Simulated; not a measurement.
## Meshes and cutoff for the phonons of BN (Fmm2)

Aim: how dense must the meshes and how high the cutoff be for the phonons of BN (Fmm2)?

Program: an electronic-structure code. Level of theory: DFT LDA, scalar-relativistic, plane waves, PAW; PAW set soft_1. Results are calculated unless marked as measured.

This is a report of a sequence of runs, with most program output left out.

## 1. Set-up

It takes space group Fmm2 (No. 42, orthorhombic). The conventional cell has a = 2.490 Å, b = 6.558 Å, c = 4.306 Å, α = 90.00°, β = 90.00°, γ = 90.00°. Nearest to B lie 3 N at 1.44 Å. N has 3 B at 1.44 Å nearest. Farther neighbours and most contacts between anions are not listed.

## 2. Tight relaxation

Phonons need a cell at rest on their own settings, so the relaxation is repeated with tight tolerances on forces and stress, using the mesh and the filling of the phonon run that follows.

Input file input.yaml:

```yaml
crystal:
  lattice:
    - [0.0, 3.278774652, 2.1527870066]
    - [1.2448248327, 0.0, 2.1527870066]
    - [1.2448248327, 3.278774652, 0.0]
  atoms:
    - { symbol: B, position: [0.0001279222, 0.0001279222, 0.9998720778] }
    - { symbol: "N", position: [0.6665720678, 0.6665720678, 0.3334279322] }
kpoints:
  mp_grid: { grid: [12, 12, 12] }
hamiltonian:
  xc: lda
  pseudopotentials: { kind: paw, paw: { folder: soft_1 }, xc_functional: pbe }
scf:
  occupations: { method: fixed }
output:
  forces: true
  stress: true
  eigenvalues: true
relax:
  adjacent_minimum: "off"
  f_tol: 0.001
  max_steps: 60
  cell: { stress_tol: 0.01 }
```

Run with:

```
$ dft run input.yaml --threads 4 --pin off --max-ram 10240MiB --backend cpu --events-out ev --progress --plain --runs-dir out
```

Elapsed: 4.9 s, on 4 threads of Arm Neoverse V1, shared host; peak memory 0.34 GiB.

Little changed from the start: no atom moved by 0.005 Å and no cell edge by 0.1 %.

Numbers from this step:

| Item | Value |
| --- | --- |
| pressure | -0.002401 GPa |
| gap on the k-mesh | 3.397 eV |
| volume per atom | 8.785 Å³ |
| direct gap on mesh | 4.442 eV |

The largest force component left is 0.57 meV/Å and the pressure is -0.002 GPa, within the tolerances set. The cell now holds 8.78 Å³/atom.

## 3. Response at finite wavevector

Stability and thermal properties need the whole zone. Linear response on a 4×4×4 q mesh gives force constants as far as a supercell of that size would, and the tensors from the zone-centre run are typed in so that the long-range dipole term is interpolated apart.

Input file input.yaml:

```yaml
crystal:
  lattice:
    - [0.0, 3.2780964121, 2.1527942673]
    - [1.2448199716, 0.0, 2.1527942673]
    - [1.2448199716, 3.2780964121, 0.0]
  atoms:
    - { symbol: B, position: [0.0001266222, 0.0001266222, 0.9998733778] }
    - { symbol: "N", position: [0.6665733678, 0.6665733678, 0.3334266322] }
kpoints:
  mp_grid: { grid: [12, 12, 12] }
hamiltonian:
  xc: lda
  pseudopotentials: { kind: paw, paw: { folder: soft_1 }, xc_functional: pbe }
scf:
  occupations: { method: fixed }
output:
  eigenvalues: true
phonons:
  method: dfpt
  qmesh: [4, 4, 4]
  temperatures: { t_max: 1000, t_step: 50 }
  qpath:
    path:
      - [[0.0, 0.0, 0.0], [0.5, 0.0, 0.5], [1.0, 0.5, 0.5], [0.5, 0.5, 0.0], [0.0, 0.0, 0.0], [0.0, 0.36963916, 0.36963916]]
      - [[1.0, 0.63036084, 0.63036084], [1.0, 0.5, 0.5]]
      - [[0.5, 0.0, 0.5], [0.5, 0.29753843, 0.79753843]]
      - [[0.5, 0.70246157, 0.20246157], [0.5, 0.5, 0.0]]
    npoints: 10
  non_analytic_term:
    high_frequency_dielectric_tensor: [[4.8823, 0.0, 0.0], [0.0, 2.7329, 0.0], [0.0, 0.0, 4.9133]]
    born_effective_charges:
      - { species: B, tensor: [[2.6968, 0.0, 0.0], [0.0, 0.7207, 0.0], [0.0, 0.0, 2.691]] }
      - { species: "N", tensor: [[-2.6968, 0.0, 0.0], [0.0, -0.7207, 0.0], [0.0, 0.0, -2.691]] }
    source: "zone-centre run at this cell"
```

The job ended after 4.4 min (4 threads; peak memory 0.84 GiB; 17 min of CPU time).

Numbers from this step:

```yaml
sum_rule_residual_before_enforcement: 9.43e-5 eV/Å²
lowest_frequency_on_the_path: -40.20 cm⁻¹
point_group: mm2
highest_frequency_on_the_path_or_at_a_solved_wavevector: 1616 cm⁻¹
highest_optical_mode_at_the_zone_centre_no_lo_to_term: 1389 cm⁻¹
lowest_optical_zone_centre_mode: 763.6 cm⁻¹
lowest_mode_on_the_q_mesh_acoustic_modes_at_gamma_apart: -40.2 cm⁻¹
```

Frequencies (cm⁻¹) solved at each irreducible wavevector; negative means imaginary. Frequencies by wavevector, by row:

| q in reciprocal lattice units | star | mode 1 | mode 2 | mode 3 | mode 4 | mode 5 | mode 6 |
| --- | --- | --- | --- | --- | --- | --- | --- |
| 0 0 0 | 1 | 0 | 0 | 0 | 763.6 | 1388 | 1388 |
| 0 0 0.25 | 8 | 136 | 405.9 | 713.2 | 725.1 | 1333 | 1528 |
| 0 0 -0.5 | 4 | 320.9 | 549 | 619.8 | 1167 | 1286 | 1317 |
| 0 0.25 0.25 | 2 | 289.1 | 621.8 | 743.1 | 988.2 | 1296 | 1345 |
| 0 0.25 -0.5 | 8 | 288.8 | 640 | 744.3 | 989.9 | 1298 | 1330 |
| 0 0.25 -0.25 | 4 | 139.7 | 408.2 | 713.4 | 738.6 | 1335 | 1505 |
| 0 -0.5 -0.5 | 1 | 340.1 | 551.1 | 635.2 | 1166 | 1290 | 1300 |
| 0.25 0 0.25 | 2 | -27.9 | 48.4 | 77.8 | 815.4 | 1387 | 1390 |
| 0.25 0 -0.5 | 8 | 148.8 | 405.6 | 715.9 | 750.6 | 1332 | 1488 |
| 0.25 0 -0.25 | 4 | 320 | 549 | 619.7 | 1167 | 1287 | 1317 |
| 0.25 0.25 0 | 2 | 106.5 | 406.4 | 711.4 | 719.8 | 1334 | 1538 |
| 0.25 0.25 -0.5 | 4 | 280.2 | 631.4 | 744.4 | 990.2 | 1296 | 1337 |
| 0.25 0.25 -0.25 | 8 | 271.1 | 619.2 | 744.2 | 991.2 | 1297 | 1343 |
| 0.25 -0.5 -0.25 | 2 | 319.6 | 550 | 617.3 | 1168 | 1290 | 1314 |
| 0.25 -0.25 -0.5 | 2 | 164.6 | 410 | 712.1 | 755.9 | 1336 | 1480 |
| -0.5 0 -0.5 | 1 | -40.2 | 67.6 | 108.7 | 812.1 | 1386 | 1392 |
| -0.5 0.25 -0.25 | 2 | 269.9 | 640.4 | 745.7 | 992 | 1295 | 1329 |
| -0.5 -0.5 0 | 1 | 294.7 | 548.9 | 598.8 | 1169 | 1289 | 1330 |

Interpolated from a 4×4×4 q mesh, with the LO-TO term (at Γ the limit along the path; where Γ stands inside the path, tables give the limit on arrival). The phonon branches at the labelled points (cm⁻¹):

| point | branch 1 | branch 2 | branch 3 | branch 4 | branch 5 | branch 6 |
| --- | --- | --- | --- | --- | --- | --- |
| Γ | 0 | 0 | 0 | 819 | 1388 | 1388 |
| halfway | -28 | 48 | 78 | 815 | 1387 | 1390 |
| Y | -40 | 68 | 109 | 812 | 1386 | 1392 |
| halfway | 165 | 410 | 712 | 756 | 1336 | 1480 |
| T | 340 | 551 | 635 | 1166 | 1290 | 1300 |
| halfway | 320 | 550 | 617 | 1168 | 1290 | 1314 |
| Z | 295 | 549 | 599 | 1169 | 1289 | 1330 |
| halfway | 106 | 406 | 711 | 720 | 1334 | 1538 |
| Γ | 0 | 0 | 0 | 764 | 1388 | 1613 |
| halfway | 199 | 576 | 684 | 824 | 1320 | 1471 |
| Σ0 | 335 | 598 | 827 | 1082 | 1216 | 1297 |
| jump to U0 | 335 | 598 | 827 | 1082 | 1216 | 1297 |
| halfway | 336 | 624 | 650 | 1138 | 1271 | 1295 |
| T | 340 | 551 | 635 | 1166 | 1290 | 1300 |
| jump to Y | -40 | 68 | 109 | 812 | 1386 | 1392 |
| halfway | 145 | 471 | 704 | 751 | 1335 | 1470 |
| C0 | 307 | 594 | 840 | 1063 | 1234 | 1294 |
| jump to A0 | 307 | 594 | 840 | 1063 | 1234 | 1294 |
| halfway | 301 | 584 | 752 | 1112 | 1264 | 1294 |
| Z | 295 | 549 | 599 | 1169 | 1289 | 1330 |

Symmetry leaves 18 wavevectors to solve. The lowest mode among them, the acoustic zeros apart, lies at q = (-0.5, 0, -0.5) and is imaginary, 40.2i cm⁻¹, so the energy falls along it.

## 4. Another q mesh, q mesh 2×2×2

The q mesh is changed to 2×2×2, to see how far the force constants must reach.

input.yaml, as its differences from that of step 3:

```diff
@@ -19,3 +19,3 @@
   method: dfpt
-  qmesh: [4, 4, 4]
+  qmesh: [2, 2, 2]
   temperatures: { t_max: 1000, t_step: 50 }
```

Wall time 39 s (4 threads); peak memory 0.58 GiB.

Numbers from this step:

```
highest frequency at a solved wavevector (no LO-TO term at Γ) : 1392 cm⁻¹
```

Frequencies (cm⁻¹) solved at each irreducible wavevector; negative means imaginary. Frequencies by wavevector, by row:

| q in reciprocal lattice units | star | mode 1 | mode 2 | mode 3 | mode 4 | mode 5 | mode 6 |
| --- | --- | --- | --- | --- | --- | --- | --- |
| 0 0 0 | 1 | 0 | 0 | 0 | 763.6 | 1388 | 1388 |
| 0 0 -0.5 | 4 | 320.9 | 549 | 619.8 | 1167 | 1286 | 1317 |
| 0 -0.5 -0.5 | 1 | 340.1 | 551.1 | 635.2 | 1166 | 1290 | 1300 |
| -0.5 0 -0.5 | 1 | -40.2 | 67.6 | 108.7 | 812.1 | 1386 | 1392 |
| -0.5 -0.5 0 | 1 | 294.7 | 548.9 | 598.8 | 1169 | 1289 | 1330 |

## 5. Another q mesh, q mesh 3×3×3

The q mesh is changed to 3×3×3, to see how far the force constants must reach.

input.yaml, as its differences from that of step 4:

```diff
@@ -19,3 +19,3 @@
   method: dfpt
-  qmesh: [2, 2, 2]
+  qmesh: [3, 3, 3]
   temperatures: { t_max: 1000, t_step: 50 }
```

Elapsed: 1.9 min, on 4 threads; peak memory 0.84 GiB; 7.4 min of CPU time.

Numbers from this step:

| Quantity | Value |
| --- | --- |
| lowest frequency on the path | -39.82 cm⁻¹ |
| lowest mode on the q mesh (acoustic modes at Γ apart) | -34.48 cm⁻¹ |

## 6. Another k mesh, k-mesh 4×4×4, q mesh 2×2×2

The k mesh is changed to 4×4×4 on a small fixed q mesh, to find the coarsest that serves.

input.yaml, the sections that differ from step 5:

```yaml
kpoints:
  mp_grid: { grid: [4, 4, 4] }
phonons:
  method: dfpt
  dielectric: true
  rigid_motions: translations
  qmesh: [2, 2, 2]
  temperatures: { t_max: 1000, t_step: 50 }
  qpath:
    path:
      - [[0.0, 0.0, 0.0], [0.5, 0.0, 0.5], [1.0, 0.5, 0.5], [0.5, 0.5, 0.0], [0.0, 0.0, 0.0], [0.0, 0.36963916, 0.36963916]]
      - [[1.0, 0.63036084, 0.63036084], [1.0, 0.5, 0.5]]
      - [[0.5, 0.0, 0.5], [0.5, 0.29753843, 0.79753843]]
      - [[0.5, 0.70246157, 0.20246157], [0.5, 0.5, 0.0]]
    npoints: 10
# crystal, hamiltonian, scf, output: as in step 5
```

The job ended after 9.2 s (4 threads; peak memory 0.36 GiB).

The run finished; it serves as a test, and its numbers are not taken as the result.

## 7. Another k mesh, k-mesh 6×6×6, q mesh 2×2×2

The k mesh is changed to 6×6×6 on a small fixed q mesh, to find the coarsest that serves.

input.yaml, as its differences from that of step 6:

```diff
@@ -9,3 +9,3 @@
 kpoints:
-  mp_grid: { grid: [4, 4, 4] }
+  mp_grid: { grid: [6, 6, 6] }
 hamiltonian:
```

The job ended after 15 s (4 threads; peak memory 0.4 GiB).

The run finished; it serves as a test, and its numbers are not taken as the result.

## 8. Another k mesh, k-mesh 8×8×8, q mesh 2×2×2

The k mesh is changed to 8×8×8 on a small fixed q mesh, to find the coarsest that serves.

input.yaml, as its differences from that of step 7:

```diff
@@ -9,3 +9,3 @@
 kpoints:
-  mp_grid: { grid: [6, 6, 6] }
+  mp_grid: { grid: [8, 8, 8] }
 hamiltonian:
```

Elapsed: 27 s, on 4 threads; peak memory 0.5 GiB.

A gap read on the k-mesh alone can miss the band edges.

The highest optical mode at the zone centre (no LO-TO term) is 1388.5 cm⁻¹, -0.0 cm⁻¹ against the base run.

## 9. Another k mesh, q mesh 2×2×2

The k mesh is changed to 12×12×12 on a small fixed q mesh, to find the coarsest that serves.

input.yaml, as its differences from that of step 8:

```diff
@@ -9,3 +9,3 @@
 kpoints:
-  mp_grid: { grid: [8, 8, 8] }
+  mp_grid: { grid: [12, 12, 12] }
 hamiltonian:
```

It took 65 s on 4 threads; peak memory 0.68 GiB.

The highest optical mode at the zone centre (no LO-TO term) is 1388.5 cm⁻¹, +0.0 cm⁻¹ against the base run.

## 10. Another cutoff, cutoff 170 eV, q mesh 2×2×2

The cutoff is set to 170 eV on a small fixed q mesh.

input.yaml, as its differences from that of step 9:

```diff
@@ -19,4 +19,2 @@
   method: dfpt
-  dielectric: true
-  rigid_motions: translations
   qmesh: [2, 2, 2]
@@ -30 +28,3 @@
     npoints: 10
+basis:
+  ecutwfc: 170
```

Wall time 24 s (4 threads); peak memory 0.43 GiB.

The run finished; it serves as a test, and its numbers are not taken as the result.

## 11. Another cutoff, cutoff 230 eV, q mesh 2×2×2

The cutoff is set to 230 eV on a small fixed q mesh.

input.yaml, as its differences from that of step 10:

```diff
@@ -29,2 +29,2 @@
 basis:
-  ecutwfc: 170
+  ecutwfc: 230
```

It took 28 s on 4 threads; peak memory 0.46 GiB; 1.7 min of CPU time.

The run finished; it serves as a test, and its numbers are not taken as the result.

## 12. Another cutoff, cutoff 290 eV, q mesh 2×2×2

The cutoff is set to 290 eV on a small fixed q mesh.

input.yaml, as its differences from that of step 11:

```diff
@@ -29,2 +29,2 @@
 basis:
-  ecutwfc: 230
+  ecutwfc: 290
```

It took 32 s on 4 threads; peak memory 0.5 GiB.

The run finished; it serves as a test, and its numbers are not taken as the result.

## 13. Another cutoff, cutoff 360 eV, q mesh 2×2×2

The cutoff is set to 360 eV on a small fixed q mesh.

input.yaml, as its differences from that of step 12:

```diff
@@ -29,2 +29,2 @@
 basis:
-  ecutwfc: 290
+  ecutwfc: 360
```

The job ended after 45 s (4 threads; peak memory 0.56 GiB; 2.9 min of CPU time).

The highest optical mode at the zone centre (no LO-TO term) is 1391.9 cm⁻¹, +3.4 cm⁻¹ against the base run.

## 14. Another cutoff, cutoff 550 eV, q mesh 2×2×2

The cutoff is set to 550 eV on a small fixed q mesh.

input.yaml, as its differences from that of step 13:

```diff
@@ -29,2 +29,2 @@
 basis:
-  ecutwfc: 360
+  ecutwfc: 550
```

Run time: 72 s. Hardware: 4 threads; peak memory 0.78 GiB; 4.6 min of CPU time.

Frequencies (cm⁻¹) solved at each irreducible wavevector; negative means imaginary. Frequencies by wavevector, by row:

| q in reciprocal lattice units | star | mode 1 | mode 2 | mode 3 | mode 4 | mode 5 | mode 6 |
| --- | --- | --- | --- | --- | --- | --- | --- |
| 0 0 0 | 1 | 0 | 0 | 0 | 763.5 | 1388 | 1388 |
| 0 0 -0.5 | 4 | 320.9 | 548.9 | 619.7 | 1167 | 1286 | 1317 |
| 0 -0.5 -0.5 | 1 | 340 | 551.1 | 635.1 | 1166 | 1290 | 1299 |
| -0.5 0 -0.5 | 1 | -40.3 | 67.6 | 108.6 | 812 | 1386 | 1392 |
| -0.5 -0.5 0 | 1 | 294.6 | 548.9 | 598.7 | 1169 | 1289 | 1330 |

The highest optical mode at the zone centre (no LO-TO term) is 1388.3 cm⁻¹, -0.2 cm⁻¹ against the base run.

## 15. What came out

| Item | Value |
| --- | --- |
| highest optical mode at the zone centre (no LO-TO term), k-mesh 4×4×4 | 1401 cm⁻¹ |
| highest optical mode at the zone centre (no LO-TO term), k-mesh 6×6×6 | 1388 cm⁻¹ |
| highest optical mode at the zone centre (no LO-TO term), k-mesh 8×8×8 | 1388 cm⁻¹ |
| highest optical mode at the zone centre (no LO-TO term), k-mesh 12×12×12 | 1389 cm⁻¹ |
| highest optical mode at the zone centre (no LO-TO term), cutoff 170 eV | 967 cm⁻¹ |
| highest optical mode at the zone centre (no LO-TO term), cutoff 230 eV | 1332 cm⁻¹ |
| highest optical mode at the zone centre (no LO-TO term), cutoff 290 eV | 1402 cm⁻¹ |
| highest optical mode at the zone centre (no LO-TO term), cutoff 360 eV | 1392 cm⁻¹ |
| highest optical mode at the zone centre (no LO-TO term), cutoff 550 eV | 1388 cm⁻¹ |

The base run has imaginary modes (down to 40i cm⁻¹), and the series also tests whether they stay. Over the whole k mesh series, coarse runs included, the lowest mode on the q mesh (acoustic modes at Γ apart) runs from -42.4 to -40.0 cm⁻¹; from 6×6×6 on all solved modes stay within 0.5 cm⁻¹ of the finest run (12×12×12), against a tolerance of 13.9. Over the whole cutoff series, coarse runs included, the lowest mode on the q mesh (acoustic modes at Γ apart) runs from -70.7 to -30.7 cm⁻¹; from 360 eV on all solved modes stay within 3.9 cm⁻¹ of the finest run (550 eV), against a tolerance of 13.9. All runs share the cell relaxed at the base settings, which is not exactly at rest under another k mesh or cutoff. The program warns that the interpolation holds no quadrupole term, so branches close to Γ can be off in this crystal. The PAW files were made for PBE and serve the other functionals too. These are harmonic frequencies at zero temperature: anharmonic shifts, linewidths and thermal expansion are left out.

[Logs are printed without paths, hosts, clocks, repeated set-up lines and the standing remarks that a program may print on its own settings, such as how far it seeks lower states.]

[Hosts, paths, dates, database ids (printed as entryN), source tags and the programs' standing remarks are cut or masked in the printed files.]
